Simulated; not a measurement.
# Formation energy and levels of the hydrogen on a lattice site H_S in CdS (P6_3mc), part 2 of 2

Wanted: the transition levels of a hydrogen on a lattice site in CdS (P6_3mc), from a cell of 72 host atoms with 1 S taken out and 1 H put in.

Place-levels on r2SCAN runs: charge-transition levels and formation energies with image-charge correction and potential alignment at the atomic sites; PAW set soft_1.

So far. Step 3 (place-levels, r2SCAN): Under r2SCAN the gap is 1.63 eV, (+2/+1) 0.00 (with band filling), (+1/0) 2.10 (outside the gap), (0/−1) 1.45 eV.

## (4) The same at the relaxations' own k-points

The relaxations' own energies give the levels at their sampling, for comparison.

Input file levels.relax_mesh.yaml:

```yaml
host:
  run: host.relax.run
states: [qm1.relax.run, q0_M1.relax.run, qp1.relax.run, qp2_M1.relax.run]
chemical_potentials:
  S:
    energy: -905.804739
    dataset: "<sha256 of the dataset>"
  H:
    energy: -15.945394
    dataset: "<sha256 of the dataset>"
```

On the command line:

```bash
> dft place-levels levels.relax_mesh.yaml -- --threads 32 --pin off --max-ram 56524MiB --backend cuda --max-vram 78GiB
```

The log of the run:

```text
(+2/+1) 0.000 eV beneath the valence edge (-0.480 eV without the band-filling correction), in the valence band
(+1/0) 2.105 eV above the valence edge, in the conduction band; not on the lower envelope
[...]
formation energy of charge +2: +1.735 eV with the Fermi level at the valence edge
formation energy of charge +1: +1.734 eV with the Fermi level at the valence edge
formation energy of charge 0: +3.839 eV with the Fermi level at the valence edge
formation energy of charge -1: +5.242 eV with the Fermi level at the valence edge
  edges by r2scan, gap 1.632 eV; the host is sampled to repeats of 18.42 Å
[... the lines on each state left out ...]
```

Run time: 0.14 s. Hardware: 32 threads of Arm Neoverse V2, shared host.

Levels between neighbouring charges, in eV above the valence top:

```csv
,gap (eV),(+2/+1),(+1/0),(0/−1)
"one point at (¼, ¼, ¼)",1.63,0.00,2.10,1.40
a 2×2×2 shifted mesh,1.63,0.00,2.10,1.45
```

Going from one point at (¼, ¼, ¼) to a 2×2×2 shifted mesh moves the levels that carry no band-filling term by up to 0.05 eV and formation energies against the elements by up to 0.06 eV; band-filling terms, which differ between samplings, are in these energies.

## (5) place-levels, PBEsol

PBEsol on the same structure is run to see how far the result rests on the functional, though not on the errors that semilocal functionals share; the sampling changes too, to one point at (¼, ¼, ¼), so differences hold both changes.

Input file qm1.pbesol/input.yaml:

```yaml
crystal:
  checkpoint: "../qm1.relax.run"
  host: checkpoint
total_charge: -1
basis:
  ecutwfc: 420
  xc_grid: 2
hamiltonian:
  xc: pbesol
  pseudopotentials: { kind: paw, paw: { folder: soft_1 }, xc_functional: pbe }
kpoints:
  mp_grid: { grid: [1, 1, 1], shift: [0.25, 0.25, 0.25] }
scf:
  occupations: { method: fermi_dirac, width: 0.01 }
  max_iter: 60
output:
  forces: true
  eigenvalues: true
  charged_corrections:
    epsilon: [6.29, 6.29, 6.38]
    static_epsilon: [9.82, 9.82, 10.49]
    defect_position: [0.555556, 0.444444, 0.438447]
checkpoint:
  write: "../qm1.pbesol.run"
  compress: false
  write_wavefunctions: false
  write_every: 100000
```

The job ended after 2.2 s (1 × NVIDIA GB200 with 32 threads; peak memory 1.5 GiB; 4.6 s of CPU time).

Input file levels.pbesol.yaml:

```yaml
host:
  run: host.pbesol.run
states: [qm1.pbesol.run, q0_M1.pbesol.run, qp1.pbesol.run, qp2_M1.pbesol.run]
geometry_from:
  qm1.pbesol.run: qm1.relax.run
  q0_M1.pbesol.run: q0_M1.relax.run
  qp1.pbesol.run: qp1.relax.run
  qp2_M1.pbesol.run: qp2_M1.relax.run
  host.pbesol.run: host.relax.run
chemical_potentials:
  S:
    energy: -884.879195
    dataset: "<sha256 of the dataset>"
  H:
    energy: -15.609228
    dataset: "<sha256 of the dataset>"
```

On the command line:

```bash
> dft place-levels levels.pbesol.yaml -- --threads 32 --pin off --max-ram 56524MiB --backend cuda --max-vram 78GiB
```

The log of the run:

```text
[...]
(+1/0) 2.003 eV above the valence edge, in the conduction band; not on the lower envelope
(0/-1) 1.214 eV above the valence edge, in the conduction band; not on the lower envelope
[...]
formation energy of charge +2: +1.671 eV with the Fermi level at the valence edge
formation energy of charge +1: +1.671 eV with the Fermi level at the valence edge
formation energy of charge 0: +3.674 eV with the Fermi level at the valence edge
formation energy of charge -1: +4.889 eV with the Fermi level at the valence edge
  edges by pbesol, gap 1.036 eV; the host is sampled to repeats of 18.42 Å
[... the lines on each state left out ...]
```

Elapsed: 0.23 s, on 32 threads.

Under PBEsol the gap is 1.04 eV, (+2/+1) 0.00 (with band filling), (+1/0) 2.00 (outside the gap), (0/−1) 1.21 (outside the gap) eV.

## (6) Cost and result

Levels between neighbouring charges, in eV above each run's own valence top:

```csv
,gap (eV),(+2/+1),(+1/0),(0/−1),GPU time a state at this stage (restarts are quicker than cold starts)
"r2SCAN, 2×2×2 shifted mesh",1.63,0.00,2.10,1.45,15 s
"PBEsol on r2SCAN structures, (¼, ¼, ¼)",1.04,0.00,2.00,1.21,2.3 s
```

## (7) What came out

| Property | Result |
| --- | --- |
| gap of the host | 1.63 eV (r2SCAN) |
| level (plus 2/plus 1) | 0.00 eV above the valence top (-0.41 eV above the valence top without the band-filling term) |
| level (plus 1/0) | 2.10 eV above the valence top, past the conduction bottom, not a change between lowest states |
| level (0/minus 1) | 1.45 eV above the valence top, not a change between lowest states |
| lowest of the charges placed, just above the valence top (0.02 eV) | +1 |
| lowest of the charges placed, just below the conduction bottom (0.02 eV) | +1 |
| lowest formation energy at mid-gap of the charges run, Cd-rich | 0.87 eV |
| lowest formation energy at mid-gap of the charges run, S-rich | 2.48 eV |

**Reading.** Of the charges placed (−1, 0, +1 and +2), +1 is the lowest from 0.02 eV above the valence top to 0.02 eV below the conduction bottom, a gap of 1.63 eV. States placed: +2 at 1 μB; +1 at 0 μB; 0 at 1 μB; −1 at 0 μB. Other spin states or structures, where not listed, weren't placed. The program finds carriers beyond a band edge of the host and adds a band-filling term at charge +2 (-0.41 eV); steps to such a charge show no bound level, and a defect level inside a band would be read the same way. At charge −1 and 0 the atom put in ends up to 1.6 Å from its starting place, so the name tells the start alone and the levels can join different sites. H is taken at its element; compounds, which aren't counted here, bound the chemical potentials and would shift these formation energies. Going from one point at (¼, ¼, ¼) to a 2×2×2 shifted mesh moves the levels that carry no band-filling term by up to 0.05 eV and formation energies against the elements by up to 0.06 eV; band-filling terms, which differ between samplings, are in these energies. What this leaves open: r2SCAN makes the gap too small and tends to spread out bound carriers; spin–orbit coupling, which can matter with heavy atoms, is left out.

[Logs are printed without paths, hosts, clocks, repeated set-up lines and the standing remarks that a program may print on its own settings, such as how far it seeks lower states.]

[Hosts, paths, dates, database ids (printed as entryN), source tags and the programs' standing remarks are cut or masked in the printed files.]

[Where a table of states has a column of steps, it counts the stored structures, which are thinned; the runs took as many ionic steps or more.]

[A defect's name tells the site on which it was built; relaxed atoms can leave that site.]

[For some hosts the program warned that the k-mesh of the response run may be too coarse for force constants and the static dielectric constant; such warnings are not shown here.]
